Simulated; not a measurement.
# Charge state +3 of V_N in AlN (P6_3mc), part 2 of 2

Aim: the structure, spin and electronic states of V_N in AlN (P6_3mc) with charge +3. The model is a cell of 72 host atoms with 1 N taken out.

Plane-wave PAW DFT, r2SCAN; relaxation and single points of a defect supercell at fixed charge in a uniform background.

So far: Set-up; Geometry, r2SCAN.

## (2) Geometry, r2SCAN (continued)

Level of this step: plane-wave PAW DFT, r2SCAN; relaxation of all atoms of a defect supercell at fixed charge in a uniform background; PAW set soft_1.

Relaxation path:

```
step  energy less that of the first step (eV)  largest force component (eV/Å)
   1                                   0.0000                          1.8636
   2                                  -2.1777                          2.1674
   3                                  -4.0816                          1.2811
   4                                  -4.4405                          0.4021
   5                                  -4.5104                          0.3509
   6                                  -4.5371                          0.1340
   7                                  -4.5417                          0.0354
   8                                  -4.5420                          0.0300
   9                                  -4.5422                          0.0037
```

The atoms that moved most (Å, from the sites as typed, ahead of the random displacement, the mean shift of all atoms taken out):

```
atom      dx      dy      dz  length
Al33   0.001   0.000  -0.651   0.651
Al57   0.306   0.178   0.146   0.383
Al26  -0.002  -0.354   0.146   0.383
Al34  -0.305   0.176   0.147   0.382
 N38  -0.002   0.001   0.123   0.123
Al61   0.073   0.043  -0.040   0.094
Al30  -0.001  -0.085  -0.040   0.094
Al37  -0.073   0.042  -0.040   0.094
```

The largest force component ends at 0.0037 eV/Å, within the tolerance of 0.02 eV/Å. The energy fell by 4.54 eV, counted from the randomly displaced start.

Neighbours of the ideal centre at the end:

```
atom  distance (Å)
Al34         2.264
Al26         2.269
Al57         2.270
Al33         2.557
 N39         3.076
 N32         3.081
 N63         3.082
 N11         3.097
 N35         3.098
 N42         3.098
 N27         3.099
  N3         3.099
 N58         3.099
 N66         3.100
 N28         3.103
 N59         3.103
```

## (3) Single point on the relaxed structure

The relaxed structure is kept and the sampling changed to a 2×2×2 shifted mesh. This run also reports how far each state near the gap is spread.

The sampling is now a 2×2×2 shifted mesh.

The input, qp3.point/input.yaml:

```yaml
crystal:
  checkpoint: "../qp3.relax.run"
  host: checkpoint
total_charge: 3
basis:
  ecutwfc: 500
  xc_grid: 2
hamiltonian:
  xc: r2scan
  pseudopotentials: { kind: paw, paw: { folder: soft_1 } }
kpoints:
  mp_grid: { grid: [2, 2, 2], shift: [0.5, 0.5, 0.5] }
scf:
  occupations: { method: fermi_dirac, width: 0.01 }
  max_iter: 60
output:
  forces: true
  eigenvalues: true
  charged_corrections:
    epsilon: [4.49, 4.49, 4.72]
    static_epsilon: [8.15, 8.15, 9.65]
    defect_position: [0.555556, 0.444444, 0.440398]
  eigenstates: { localisation: true }
  populations: true
  band_densities: [{ bands: [v1, v1] }, { bands: [c1, c1] }]
  write_density: true
  write_potential: true
  volumetric_format: npy
checkpoint:
  read: "../qp3.relax.run"
  write: "../qp3.point.run"
  compress: false
  write_wavefunctions: false
  write_every: 100000
```

Launch:

```
dft run input.yaml --threads 4 --pin off --max-ram 7536MiB --backend cpu --events-out ev --progress --plain --runs-dir out
```

Numbers of over 12 decimals in the logs are rounded to 6 here.

Log:

```text
[...]
crystal.checkpoint: the structure is that of <dir>, a `relax` run, at its step 9: its result, under r2scan at a charge of 3 e; 71 atoms read, 0 with a starting moment; crystal.structure_sha256 for this input is
[...]
Crystal: 71 atoms, lattice volume = 748.907 Å³
Basis set: ecut = 500 eV, 18913 PW (Γ), exchange–correlation on 144×144×150 points (8 copies of the dense FFT grid, shifted against one another)
Bands: 211, of which v1, the nominal top of the filled ones, is band 140 counted from 1 (139 counted from 0)
Symmetry: 1 space group operations
[...]
k-points: 4 of 8 (time reversal used)
[...]
SCF iter   6: F=-33060.617146 eV  HF=-33060.617146 eV  |F-HF|=8.35e-9  |Δ(HF+E_count)|=   5.14e-7  Δρ=2.78e-6  dr2=4.67e-8  dr2_τ=3.84e-9  ethr=3.57e-11  ⟨swp⟩=11.8  Hψ=6307  notcnv=0
SCF 1 converged in 6 iterations: F = -33060.617146 eV  dr2 = 4.67e-8
[...]
SCF converged after 6 iterations
Free energy (F): -33060.617146 eV
[...]
Internal energy: -33060.617146 eV  (E = F + TS)
E sigma→0 (E₀):  -33060.617146 eV
Fermi energy:    7.735266 eV
[...]
--- Forces (eV/Å), atoms counted from 1 ---
  atom   1  Al     0.02154787    -0.02207929    -0.00860149
  atom   2  Al    -0.01817931     0.00251669    -0.02327944
  [... 8 atoms left out ...]
  atom  11  N      0.03972673     0.01202183     0.03480188
  [... 14 atoms left out ...]
  atom  26  Al    -0.01397114     0.00607513    -0.01708639
  [... 5 atoms left out ...]
  atom  32  N     -0.03100934     0.02660964     0.03951192
  atom  33  Al     0.03798809    -0.02427983    -0.01173393
  atom  34  Al    -0.02385610     0.01533513    -0.04698793
  atom  35  N     -0.03705491     0.02212390     0.01647227
  [... 3 atoms left out ...]
  atom  39  N     -0.03437140     0.01302114     0.01873401
  [... 2 atoms left out ...]
  atom  42  N      0.01210859    -0.04137146     0.02918911
  [... 14 atoms left out ...]
  atom  57  Al    -0.01370450     0.01036698    -0.01315568
  [... 5 atoms left out ...]
  atom  63  N     -0.03880950     0.01460479     0.03655928
  [... 8 atoms left out ...]
  max |Σ_I F_I| component: 2.13e-2 eV/Å
[...]
F Makov-Payne    = n/a  (the rows are of the electrons' constant alone; dft place-levels tells what screens the charge)
[...]
--- Band table (eV) ---
[...]
[... further k-points left out ...]
--- Löwdin populations: 71 sites ---
  site symbol       q [e]
     0     Al      1.8264
     1     Al      1.8249
  [... 8 atoms left out ...]
    10      N      6.0403
  [... 14 atoms left out ...]
    25     Al      1.8104
  [... 5 atoms left out ...]
    31      N      6.0277
    32     Al      1.8339
    33     Al      1.8107
    34      N      6.0528
  [... 3 atoms left out ...]
    38      N      6.0275
  [... 2 atoms left out ...]
    41      N      6.0403
  [... 14 atoms left out ...]
    56     Al      1.8105
  [... 5 atoms left out ...]
    62      N      6.0277
  [... 8 atoms left out ...]
  spilling = 0.008342 (of n_electrons = 280.000000)
--- Band densities, each state counted as filled ---
  window                                       electrons  max residual (eV)  cut levels
  bands: [v1, v1]                               2.000000             2.2e-9           0
  bands: [c1, c1]                               2.000000             6.0e-5           0
```

Run time: 88 s. Hardware: 4 threads of Intel Xeon Platinum 8259CL at 2.50GHz (Skylake/Cascade Lake), shared host; peak memory 3.8 GiB.

Under r2SCAN at a 2×2×2 shifted mesh the largest force component on this structure is 0.06 eV/Å.

States next to the filling edge at the first k-point, on the run's own zero (eigenstates.tsv). The participation number counts the atoms that a state is spread over, of 71; bands count from 0.

```
spin  band  energy (eV)  occupation  participation  largest share on  share
both   134        6.250        2.00           34.6               N54   0.07
both   135        6.264        2.00           32.8               N20   0.05
both   136        6.339        2.00           41.8               N54   0.04
both   137        6.463        2.00           32.6               N23   0.07
both   138        6.519        2.00           35.9               N23   0.06
both   139        6.600        2.00           35.3               N50   0.06
both   140        9.015        0.00            9.9              Al34   0.18
both   141       11.908        0.00           10.6              Al57   0.20
both   142       12.073        0.00           16.4              Al34   0.15
both   143       12.159        0.00           21.9              Al34   0.15
both   144       12.478        0.00           30.6              Al33   0.12
```

Under r2SCAN at the first k-point of a 2×2×2 shifted mesh, the highest filled state is spread over 35 of 71 atoms, and the lowest empty one, 2.42 eV above it, is spread over 10 of 71 atoms.

Valence electrons by atom (Löwdin), nearest atoms first, with the excess over far atoms of the same element, which can also hold differences between inequivalent host sites (the log counts sites from 0):

```
atom  distance from the centre (Å)  electrons  excess
Al34                          2.26      1.811  -0.029
Al26                          2.27      1.810  -0.030
Al57                          2.27      1.810  -0.030
Al33                          2.56      1.834  -0.006
 N39                          3.08      6.027  -0.022
 N32                          3.08      6.028  -0.021
 N63                          3.08      6.028  -0.021
 N11                          3.10      6.040  -0.009
```

Smooth density of the highest filled band in the ac plane at fractional y = 0.444, through the centre, with atoms of Al and N within 0.45 Å of it.

Ten steps, logarithmic in the rise over the least value, from '0' (0.00 × 1e-2 Å⁻³) to '9' (3.53 × 1e-2 Å⁻³), each cell a mean:
```
31257996420246664212479985
31247897420135565201368996
31135897420012343100257986
10024665310001221000146664
12111333100000000000123331
34321000122100000111110002
45431001233210000223210013
45431001233210001233210012
44431000122110001222200002
23320000011100000111000001
11101332100000000010023321
10024664210000000000246652
10125885200000000000247862
00014785200000000000136863
10014886310000000000147873
00013564200000000000135652
22211232111000011111112321
44431001222110111222210013
56531002344310002333310014
56542101344320001344311024
55532001233310001233210013
34320000112100000122100001
11113332100011110001133431
21246775310134432101357764
```
Columns run along a (9.3 Å), rows up along c (10.0 Å). Atoms in or near the plane, at fractional coordinates: Al at (0.22, 0.25), N at (0.22, 0.44), Al at (0.22, 0.75), N at (0.22, 0.94), Al at (0.56, 0.18), Al at (0.56, 0.76), N at (0.56, 0.95), Al at (0.89, 0.25), N at (0.89, 0.44), Al at (0.89, 0.75), N at (0.89, 0.94).

Smooth density of the lowest empty band in the ac plane at fractional y = 0.444, through the centre, with atoms of Al and N within 0.45 Å of it.

Values in Å⁻³, 13 rows by 16 columns, each cell a mean:
```
0.00 0.00 0.00 0.00 0.00 0.00 0.00 0.00 0.00 0.00 0.00 0.00 0.00 0.00 0.00 0.00
0.00 0.00 0.00 0.00 0.00 0.00 0.00 0.00 0.00 0.00 0.00 0.00 0.00 0.00 0.00 0.00
0.00 0.00 0.00 0.00 0.00 0.00 0.00 0.00 0.00 0.00 0.00 0.00 0.00 0.00 0.00 0.00
0.00 0.00 0.00 0.00 0.00 0.00 0.00 0.00 0.00 0.00 0.00 0.00 0.00 0.00 0.00 0.00
0.00 0.00 0.00 0.00 0.00 0.00 0.00 0.00 0.00 0.00 0.00 0.00 0.00 0.00 0.00 0.00
0.00 0.00 0.00 0.00 0.00 0.00 0.01 0.04 0.05 0.05 0.04 0.02 0.00 0.00 0.00 0.00
0.01 0.01 0.01 0.01 0.02 0.01 0.04 0.09 0.11 0.11 0.09 0.05 0.01 0.02 0.01 0.01
0.01 0.01 0.02 0.02 0.03 0.00 0.03 0.06 0.09 0.09 0.07 0.03 0.00 0.03 0.02 0.02
0.00 0.00 0.00 0.00 0.00 0.00 0.01 0.02 0.04 0.04 0.03 0.01 0.00 0.00 0.00 0.00
0.00 0.00 0.00 0.00 0.00 0.00 0.00 0.00 0.01 0.01 0.00 0.00 0.00 0.00 0.00 0.00
0.00 0.00 0.00 0.00 0.00 0.00 0.00 0.00 0.00 0.00 0.00 0.00 0.00 0.00 0.00 0.00
0.00 0.00 0.00 0.00 0.00 0.00 0.00 0.00 0.00 0.00 0.00 0.00 0.00 0.00 0.00 0.00
0.00 0.00 0.00 0.00 0.00 0.00 0.00 0.00 0.00 0.00 0.00 0.00 0.00 0.00 0.00 0.00
```
Columns run along a (9.3 Å), rows up along c (10.0 Å). Atoms in or near the plane, at fractional coordinates: Al at (0.22, 0.25), N at (0.22, 0.44), Al at (0.22, 0.75), N at (0.22, 0.94), Al at (0.56, 0.18), Al at (0.56, 0.76), N at (0.56, 0.95), Al at (0.89, 0.25), N at (0.89, 0.44), Al at (0.89, 0.75), N at (0.89, 0.94).

Electrostatic potential energy in the ac plane at fractional y = 0.444, through the centre, with atoms of Al and N within 0.45 Å of it. With pseudopotentials it is smooth inside the atoms' cores, unlike the true potential.

Values in eV, 13 rows by 16 columns, each cell a mean:
```
  5   4  -4 -31 -18   5   3   4 -26 -29   2   4   5 -14 -31  -8
 10  10   5 -11  -2   9   9   8  -2  -4   8   9   9   1 -12   3
  7   8  -2   2  -2   5   9   1  -1   0  -1   9   6  -3   2  -3
  7   8  -3   5  -2   4   9   1   0   2  -1   8   5  -3   5  -3
 10  10   7   2   4   9  10   9   4   3   8  10   9   5   2   6
  6   5   9  10   9   7   7   9   9   9   9   7   7   9  10   9
  0  -1   2 -15  -7   5   4   7   8   9   7   5   5  -4 -16   1
  8   7   0 -26 -15   9   9   9   9   9   9   9   9 -12 -28  -4
  9  10   4  -3   0   8  11  10   8   8  10  11   9   1  -3   3
  7   8  -4   8   0   3  10   5  -3  -3   4  10   5  -1   9  -4
  9   9   1  -2  -2   6   9  -1   4   6  -2   8   7  -2  -2   0
  9   9   9   8   9   9   9   4  -3  -3   3   8   9   9   8   9
  2   1   7   5   7   5   2   6   0  -1   6   2   4   8   4   8
```
Columns run along a (9.3 Å; values clipped at the 3rd and 97th percentile), rows up along c (10.0 Å). Atoms in or near the plane, at fractional coordinates: Al at (0.22, 0.25), N at (0.22, 0.44), Al at (0.22, 0.75), N at (0.22, 0.94), Al at (0.56, 0.18), Al at (0.56, 0.76), N at (0.56, 0.95), Al at (0.89, 0.25), N at (0.89, 0.44), Al at (0.89, 0.75), N at (0.89, 0.94).

From the caveats of place-levels on the r2SCAN run of this state at a 2×2×2 shifted mesh, each cut to its opening words:

- charge +3: it parts from the run at its places by a charge that spreads by about 1.4 Å along one vector (1.4 Å or more is wide), by its potential at epsilon [4.49, 4.49, [...]
- charge +3: its alignment with the host at atomic sites is doubtful: the mean over the far sites moves by -0.0953 eV from their farther parts to their nearer, more than [...]
- charge +3: the far atoms show a dipole or second moment of the defect's charge, for which the correction takes or leaves out 0.11 eV: further moments aren't read, and the [...]

## (4) Results

```json
{"charge": "+3", "total moment": "none, the run has no spin polarisation", "energy gained in the first finished relaxation of this state as set up": "4.54 eV, from the randomly displaced start", "largest displacement from the ideal sites": "0.65 Å", "atoms nearest to the centre": "Al 2.26, Al 2.27, Al 2.27, Al 2.56, N 3.08, N 3.08, N 3.08, N 3.10, N 3.10, N 3.10, N 3.10, N 3.10, N 3.10, N 3.10 Å", "highest filled state at the first k-point": "spread over 35 of 71 atoms", "lowest empty state at the first k-point": "2.42 eV above it, spread over 10 of 71 atoms"}
```

At charge +3 the cell relaxes by 4.54 eV from its start (a figure that depends in part on that start) in its first finished relaxation; after the last one (r2SCAN) atoms stand up to 0.65 Å from the ideal sites; at the first k-point the highest filled state is spread over 35 of 71 atoms and the lowest empty one lies 2.42 eV above it. place-levels (r2SCAN) holds charge +3 at 0 μB, and puts (+3/+2) at -0.01 eV above the valence top, with a gap of 4.88 eV. The energy fell by 4.542 eV from the randomly displaced start; against the sites as typed, Al33 ends farthest off, by 0.65 Å, once the mean shift is taken out. Against a neutral run at the same places, place-levels reads the difference in charge as narrow (1.40 Å where it is widest against the cell, wide from 1.40 Å); the carrier so read can be that of either run. What this leaves open: r2SCAN makes the gap too small and tends to spread out bound carriers.

[Logs are printed without paths, hosts, clocks, repeated set-up lines and the standing remarks that a program may print on its own settings, such as how far it seeks lower states.]

[Hosts, paths, dates, database ids (printed as entryN), source tags and the programs' standing remarks are cut or masked in the printed files.]

[A defect's name tells the site on which it was built; relaxed atoms can leave that site.]

[For some hosts the program warned that the k-mesh of the response run may be too coarse for force constants and the static dielectric constant; such warnings are not shown here.]
